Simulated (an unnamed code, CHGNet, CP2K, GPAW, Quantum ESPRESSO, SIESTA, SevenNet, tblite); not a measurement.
## Void in Rb2H4Pd (98 atoms): one structure in several programs

Wanted: errors of other methods on void in Rb2H4Pd (98 atoms). A plane-wave run serves as the reference.

Program: Quantum ESPRESSO 7.5. Level of theory: Kohn-Sham DFT, PBE, SSSP efficiency 1.3.0 pseudopotentials, plane waves. Results are calculated unless marked as measured.

In doubt: a PseudoDojo file used here is known to give poor structures and forces (SIESTA), which bears on pressures, cells, forces and phonons.

## (1) The starting structure

The cell holds 98 atoms: 28 Rb, 56 H and 14 Pd. Cell: a = 11.654 Å, b = 11.654 Å, c = 16.990 Å, α = 90.0°, β = 90.0°, γ = 90.0°. It derives from Rb2H4Pd (P4_2/mnm (measured, COD)), repeated 2×2×2. P4_2/mnm (COD entry) Rb2H4Pd (cell 5.827, 5.827, 8.495, 90, 90, 90), 2 x 2 x 2 conventional cells, the 4 Rb, 8 H, 2 Pd nearest the centre removed; not relaxed, displaced by a Gaussian of 0.02 Å. Then every atom was moved at random, 0.02 Å r.m.s. a Cartesian component (hydrogen 0.6 of that). Nearest the centre at fractional (0.520, 0.540, 0.507): Rb44 at 3.77 Å, Rb31 at 3.90 Å, Rb68 at 3.92 Å, Rb55 at 4.05 Å, H73 at 4.66 Å, H48 at 4.73 Å, H37 at 4.81 Å, H74 at 4.91 Å.

## (2) The reference run

File pw.in:

```
&control
  calculation = 'scf'
  pseudo_dir = './pseudo'
  outdir = './tmp'
  disk_io = 'none'
  tprnfor = .true.
  tstress = .true.
/
&system
  ibrav = 0
  nat = 98
  ntyp = 3
  ecutwfc = 45
  ecutrho = 360
  nosym = .true.
  occupations = 'smearing'
  smearing = 'fd'
  degauss = 0.003675
/
&electrons
  conv_thr = 4.9e-07
  electron_maxstep = 100
  mixing_beta = 0.2
  mixing_mode = 'local-TF'
  diagonalization = 'david'
/
ATOMIC_SPECIES
Rb 85.468 Rb.upf
H 1.008 H.upf
Pd 106.420 Pd.upf
CELL_PARAMETERS angstrom
11.65400 0.00000 0.00000
0.00000 11.65400 0.00000
0.00000 0.00000 16.99000
ATOMIC_POSITIONS crystal
Rb 0.00074 0.24807 0.12778
Rb 0.00180 0.25173 0.37561
Rb 0.25216 0.99717 0.12575
Rb 0.24938 0.00019 0.37471
H 0.09791 0.10130 0.99647
H 0.40160 0.39769 0.00031
H 0.14830 0.35497 0.25006
H 0.35064 0.14901 0.25095
H 0.99915 0.00149 0.09948
H 0.25342 0.24939 0.34700
H 0.25133 0.24860 0.15115
H 0.99794 0.00010 0.40023
[... 82 atom lines left out ...]
H 0.85101 0.64430 0.75076
H 0.75256 0.74888 0.85133
H 0.50083 0.50066 0.90141
Pd 0.75070 0.74844 0.74931
K_POINTS gamma
```

On the command line:

```bash
$ OMP_NUM_THREADS=1 mpirun -np 4 pw.x -in pw.in > output.txt
```

What it wrote:

```text
Program PWSCF
     gamma-point specific algorithms are used
     one sub-group per band group will be used
     scalapack distributed-memory algorithm (size of sub-group:  2*  2 procs)
     Parallelization info
     sticks:   dense  smooth     PW     G-vecs:    dense   smooth      PW
     Min        3476    1737    433               449060   158737   19869
     Max        3478    1740    436               449062   158740   19876
     Sum       13909    6953   1741              1796245   634953   79497
     bravais-lattice index     =            0
     lattice parameter (alat)  =      22.0229  a.u.
     unit-cell volume          =   15571.8427 (a.u.)^3
     number of atoms/cell      =           98
     number of atomic types    =            3
[... lines left out ...]
     number of k points=     1  Fermi-Dirac smearing, width (Ry)=  0.0037
[... lines left out ...]
     total energy              =   -4983.77717066 Ry
[... lines left out ...]
     total energy              =   -4982.75033533 Ry
[... lines left out ...]
     total energy              =   -4980.91984519 Ry
[... lines left out ...]
     c_bands:  3 eigenvalues not converged
[... lines left out ...]
     c_bands:  1 eigenvalues not converged
[... lines left out ...]
     total energy              =   -4981.23656134 Ry
[... lines left out ...]
     total energy              =   -4981.23656129 Ry
[... lines left out ...]
          k = 0.0000 0.0000 0.0000 ( 39749 PWs)   bands (ev):
   -81.3811 -81.2514 -81.2386 -81.1888 -81.1741 -81.1723 -81.1697 -81.1338
   -81.1292 -81.0748 -80.8050 -80.6537 -80.6007 -80.5091 -47.3242 -47.2893
   -47.1896 -47.1567 -47.1467 -47.1224 -47.0996 -47.0969 -47.0897 -47.0879
[...]
7.2339   7.2992   7.3573   7.3917   7.4131   7.4458   7.4838   7.5484
     7.5926   7.6427   7.7001   7.7297   7.7905   7.8408   7.8705   7.9138
     the Fermi energy is     3.0707 ev
!    total energy              =   -4981.23656120 Ry
     estimated scf accuracy    <       0.00000033 Ry
     smearing contrib. (-TS)   =      -0.00899374 Ry
     internal energy E=F+TS    =   -4981.22756746 Ry
     The total energy is F=E-TS. E is the sum of the following terms:
     one-electron contribution =   -4562.68502847 Ry
     hartree contribution      =    2345.09404044 Ry
     xc contribution           =    -595.15110272 Ry
     ewald contribution        =   -2168.48547670 Ry
     convergence has been achieved in  31 iterations
     Forces acting on atoms (cartesian axes, Ry/au):
     atom    1 type  1   force =    -0.00071956    0.00175014   -0.00115515
     atom    2 type  1   force =    -0.01176230    0.00834167    0.00010500
     atom    3 type  1   force =    -0.00217079   -0.00022930   -0.00006346
[...]
atom   97 type  2   force =     0.00085652   -0.00184301    0.00516277
     atom   98 type  3   force =    -0.00432985   -0.00029404    0.06731470
     Total force =     0.240429     Total SCF correction =     0.001342
     Computing stress (Cartesian axis) and pressure
          total   stress  (Ry/bohr**3)                   (kbar)     P=        0.01
   0.00001738  -0.00000635   0.00000321            2.56       -0.93        0.47
  -0.00000635   0.00002599  -0.00000223           -0.93        3.82       -0.33
   0.00000321  -0.00000223  -0.00004324            0.47       -0.33       -6.36
     Message from routine punch:
     Nothing written, as per user request (disk_io='none')
```

Wall time 6.1 min (4 MPI ranks of Arm Neoverse V2, shared host); peak memory 3.8 GiB; 25 min of CPU time.

Banners, paths, timers and routine set-up lines are dropped from the logs unmarked, and long logs keep their key lines alone; longer cuts are marked.

Numbers from this run:

| Property | Result |
| --- | --- |
| r.m.s. force component | 0.3605 eV/Å |
| longest force | 2.036 eV/Å |
| pressure | 0.0007 GPa |

## (3) Structure statistics

Pair distribution functions g(r), in bins of 0.2 Å:

```
r (Å)  total   H-H   H-Rb   H-Pd  Rb-Rb  Rb-Pd  Pd-Pd
 1.50   0.15  0.00   0.00   0.94   0.00   0.00   0.00
 1.70   3.45  0.00   0.00  21.15   0.00   0.00   0.00
 1.90   0.00  0.00   0.00   0.00   0.00   0.00   0.00
 2.10   0.00  0.00   0.00   0.00   0.00   0.00   0.00
 2.30   1.49  4.56   0.00   0.00   0.00   0.00   0.00
 2.50   0.29  0.90   0.00   0.00   0.00   0.00   0.00
 2.70   0.00  0.00   0.00   0.00   0.00   0.00   0.00
 2.90   3.53  0.00  10.84   0.00   0.00   0.00   0.00
 3.10   0.95  0.00   2.93   0.00   0.00   0.00   0.00
 3.30   0.43  1.31   0.00   0.00   0.00   0.00   0.00
 3.50   1.41  2.24   0.00   0.00   0.00   8.30   0.00
 3.70   0.88  0.18   0.00   0.00   0.00  10.07   0.00
 3.90   0.00  0.00   0.00   0.00   0.00   0.00   0.00
 4.10   0.92  1.05   0.00   0.00   7.04   0.00   0.00
 4.30   0.72  1.41   0.00   0.00   3.25   0.00   0.00
 4.50   0.00  0.00   0.00   0.00   0.00   0.00   0.00
 4.70   1.60  0.00   3.99   1.80   0.00   0.00   0.00
 4.90   1.82  0.34   1.16   8.17   0.00   0.00   0.00
 5.10   2.04  6.26   0.00   0.00   0.00   0.00   0.00
 5.30   0.59  0.70   1.10   0.00   0.00   0.00   0.00
 5.50   0.89  0.00   2.72   0.00   0.00   0.00   0.00
 5.70   0.23  0.32   0.06   0.00   0.78   0.00   2.25
 5.90   2.06  2.93   0.00   0.07   9.09   0.00  17.50
 6.10   0.95  0.00   0.00   5.76   0.00   0.00   0.26
 6.30   0.35  0.92   0.00   0.33   0.00   0.00   0.00
 6.50   1.48  0.49   3.79   0.52   0.00   0.00   0.00
 6.70   0.91  0.98   1.46   0.36   0.00   0.71   0.00
 6.90   1.11  0.42   0.00   0.37   0.00  11.25   0.00
```

Bonds by pair of elements; cutoffs follow the first minimum of g(r), held within bounds set by covalent radii, and pairs that aren't listed don't count as bonded (cutoffs were set anew for this text, so counts can differ from the run's own analysis):

```
pair A-B  cutoff (Å)  bonds  mean length (Å)  spread (Å)  shortest (Å)  B about A  A about B
    H-Rb        3.43    207             2.97        0.04          2.85       3.70       7.39
    H-Pd        2.17     53             1.68       0.042          1.59      0.946       3.79
```

How many atoms have how many bonded neighbours:

```
element  mean  3   4   5  6  7   8
      H  4.64  3  14  39  0  0   0
     Pd  3.79  3  11   0  0  0   0
     Rb  7.39  0   0   1  5  4  18
```

## (4) The ladder

The programs:
- CHGNet: machine-learned potential, published weights.
- CP2K 2026.2: Gaussian basis with GTH pseudopotentials and a plane-wave density; labels give functional, basis (MOLOPT sets; SR short-range, UZH the newer set with its own potentials), grid cutoff/relative cutoff and solver (OT: orbital transformation; TRS4, TC2, SIGN: linear-scaling purification with its sparsity filter), or its built-in tight binding.
- GPAW 26.7.0: PAW with atomic orbitals (LCAO), plane waves or a real-space grid of spacing h.
- Quantum ESPRESSO 7.5: plane waves; labels (QE) give functional, pseudopotential set and cutoffs of waves/density.
- SIESTA 5.4.2: numerical atomic orbitals, whose automatically made sets are far from complete, with PseudoDojo norm-conserving potentials that we converted to its format (checked against plane waves on the same files for H, C, O, Si, Ge and Ca alone); labels give functional, basis size, energy shift and mesh cutoff.
- SevenNet: machine-learned potential, published weights.
- tblite 0.8.0: extended tight binding, driven from Python.

All use the same cell and atoms; the electronic-structure runs use the same k-mesh, and an electronic temperature of 580 K (0.05 eV) where levels are smeared.

Differences are against the plane-wave reference, forces as r.m.s. over components; share is that over the reference's r.m.s. force, slope the least-squares factor from reference forces to these. Total energies of different programs have different zeros and aren't compared.

```
                                                          run  Δ force, r.m.s. (meV/Å)  share (%)  slope  Δ pressure (GPa)  cores  CPU time  memory (GiB)
                                                    reference                        -          -      -                 -      4    25 min           3.8
                                       CHGNet 0.3.0 potential                      184       51.0  0.752            -0.182      1         -             -
CP2K PBE, DZVP-MOLOPT-SR, 300/50 Ry, diagonalisation (coarse)                     54.3       15.1  1.083             -0.19      2         -             -
         CP2K PBE, DZVP-MOLOPT-SR, 600/50 Ry, diagonalisation                     54.4       15.1  1.084            -0.191      2         -             -
                                  GPAW PBE, LCAO dzp, h 0.2 Å                     41.2       11.4  0.984                 -      1         -             -
            QE PBE, sssp-1.3.0-efficiency, 30/240 Ry (coarse)                     14.3       3.98  0.974             -16.0      4    14 min           2.2
                 SIESTA PBE, DZP, shift 0.005 Ry, mesh 300 Ry                     45.5       12.6  1.003             0.700      2         -             -
                  SIESTA PBE, DZP, shift 0.01 Ry, mesh 300 Ry                     33.8       9.37  1.060             0.304      2         -             -
                  SIESTA PBE, TZP, shift 0.01 Ry, mesh 300 Ry                     33.6       9.33  1.061             0.176      2         -             -
               SIESTA PBEsol, DZP, shift 0.01 Ry, mesh 300 Ry                     60.7       16.8  1.113            -0.755      2         -             -
                                         SevenNet 0 potential                      142       39.5  0.900            0.0522      1         -             -
                                      SevenNet l3i5 potential                      164       45.5  1.006           -0.0239      1         -             -
                                              tblite GFN1-xTB                      223       61.8  0.756             -5.27      1         -             -
```

Rows marked coarse were listed beforehand as settings not expected to be converged; some can still land near the reference.

CPU time is summed over cores on a shared host, where runs went side by side, so it is rough. Memory under MPI is the largest rank's times the ranks.

Runs without a result: GPAW RPBE, LCAO dzp, h 0.2 Å (cut off at its time limit); GPAW PBE, LCAO szp(dzp), h 0.2 Å (cut off at its time limit).

Mean charges by element (e), by run and scheme:

```
                                                 run     scheme     Rb      H     Pd
CP2K PBE, DZVP-MOLOPT-SR, 600/50 Ry, diagonalisation   Mulliken  +0.24  +0.08  -0.83
CP2K PBE, DZVP-MOLOPT-SR, 600/50 Ry, diagonalisation  Hirshfeld  +0.26  -0.17  +0.14
        SIESTA PBE, DZP, shift 0.005 Ry, mesh 300 Ry  Hirshfeld  +0.38  -0.16  -0.14
         SIESTA PBE, DZP, shift 0.01 Ry, mesh 300 Ry  Hirshfeld  +0.36  -0.16  -0.06
         SIESTA PBE, TZP, shift 0.01 Ry, mesh 300 Ry  Hirshfeld  +0.36  -0.16  -0.06
      SIESTA PBEsol, DZP, shift 0.01 Ry, mesh 300 Ry  Hirshfeld  +0.35  -0.16  -0.07
                                     tblite GFN1-xTB   Mulliken  +0.57  -0.25  -0.16
```

Within one program, basis, potentials and functional, energies share a zero. Each run against its twin at the usual cutoff or grid and solver:

```
                                                 run                                        twin  Δ energy (meV/atom)  Δ force, r.m.s. (meV/Å)  CPU time over the twin's
CP2K PBE, DZVP-MOLOPT-SR, 300/50 Ry, diagonalisation  DZVP-MOLOPT-SR, 600/50 Ry, diagonalisation              -0.0255                     2.60                         -
            QE PBE, sssp-1.3.0-efficiency, 30/240 Ry            sssp-1.3.0-efficiency, 45/360 Ry                  414                     14.3                      0.57
```

## (5) Summary of results

```json
{
  "reference r.m.s. force component": "0.361 eV/Å",
  "nearest in forces": "QE PBE, sssp-1.3.0-efficiency, 30/240 Ry (coarse), 4.0 %",
  "farthest in forces": "tblite GFN1-xTB, 62 %"
}
```

What this shows: The PBE runs in local orbitals, coarse settings apart, differ by 9.3 % (SIESTA PBE, TZP, shift 0.01 Ry, mesh 300 Ry) to 15 % (CP2K PBE, DZVP-MOLOPT-SR, 600/50 Ry, diagonalisation); basis, grid and potentials can all enter. Tight binding differs by 62 % (tblite GFN1-xTB); it is another model, with fitted parameters of its own, and the xTB methods hold dispersion. Machine-learned potentials differ by 39 % (SevenNet 0 potential) to 51 % (CHGNet 0.3.0 potential); they were trained on other programs' data. Among those trained on PBE data the slope goes as low as 0.75, with a correlation of 0.86, so directions differ as well as sizes. Rows with another functional or a dispersion term differ by 17 % (SIESTA PBEsol, DZP, shift 0.01 Ry, mesh 300 Ry), which mixes the change of model with differences of basis and potentials. SIESTA PBE, TZP, shift 0.01 Ry, mesh 300 Ry needed 97 SCF steps. Runs with settings chosen to be coarse differ by 4.0 % (QE PBE, sssp-1.3.0-efficiency, 30/240 Ry) to 15 % (CP2K PBE, DZVP-MOLOPT-SR, 300/50 Ry, diagonalisation), their programs' other errors included. In pressure, QE PBE, sssp-1.3.0-efficiency, 30/240 Ry misses by -16.0 GPa, at the same functional; a cutoff this low leaves a large Pulay stress. Charges hang on model, scheme and program or settings: among these rows the mean for Pd runs from -0.83 to +0.14 e, even in sign. In the reference: levels near the Fermi energy are neither full nor empty under the smearing, so no gap is quoted. In the reference: first main peaks of g(r), for some of the pairs, lie near 2.36 Å (H-H), 2.97 Å (H-Rb), 1.68 Å (H-Pd), 4.16 Å (Rb-Rb) and 3.61 Å (Rb-Pd). Periodic xTB results under one method name differ between programs and library versions. The potentials hold different valence shells: 560 electrons in the reference, 532 in GPAW; this bears on differences. The reference's pressure holds the uncorrected Pulay stress of its 45 Ry basis, so small pressure differences, and their order, may be the reference's own error. A potential file of the SIESTA runs is in doubt, which bears on their forces and pressure. Machine-learned potentials mimic data converged in k, so the reference's own k-point error enters their differences. The runs have no spin polarisation, so any moments at edges, vacancies or dangling bonds can't form. The electronic-structure runs sample only Γ, in a cell whose shortest periodic width is 12 Å, which is coarse for a cell with partly filled levels.

[Also dropped from logs without a mark: logging warnings of Python, and SIESTA's first energy breakdown and zero terms.]

[Logs are printed without paths, hosts, clocks, repeated set-up lines and the standing remarks that a program may print on its own settings, such as how far it seeks lower states.]

[Hosts, paths, dates, database ids (printed as entryN), source tags and the programs' standing remarks are cut or masked in the printed files.]
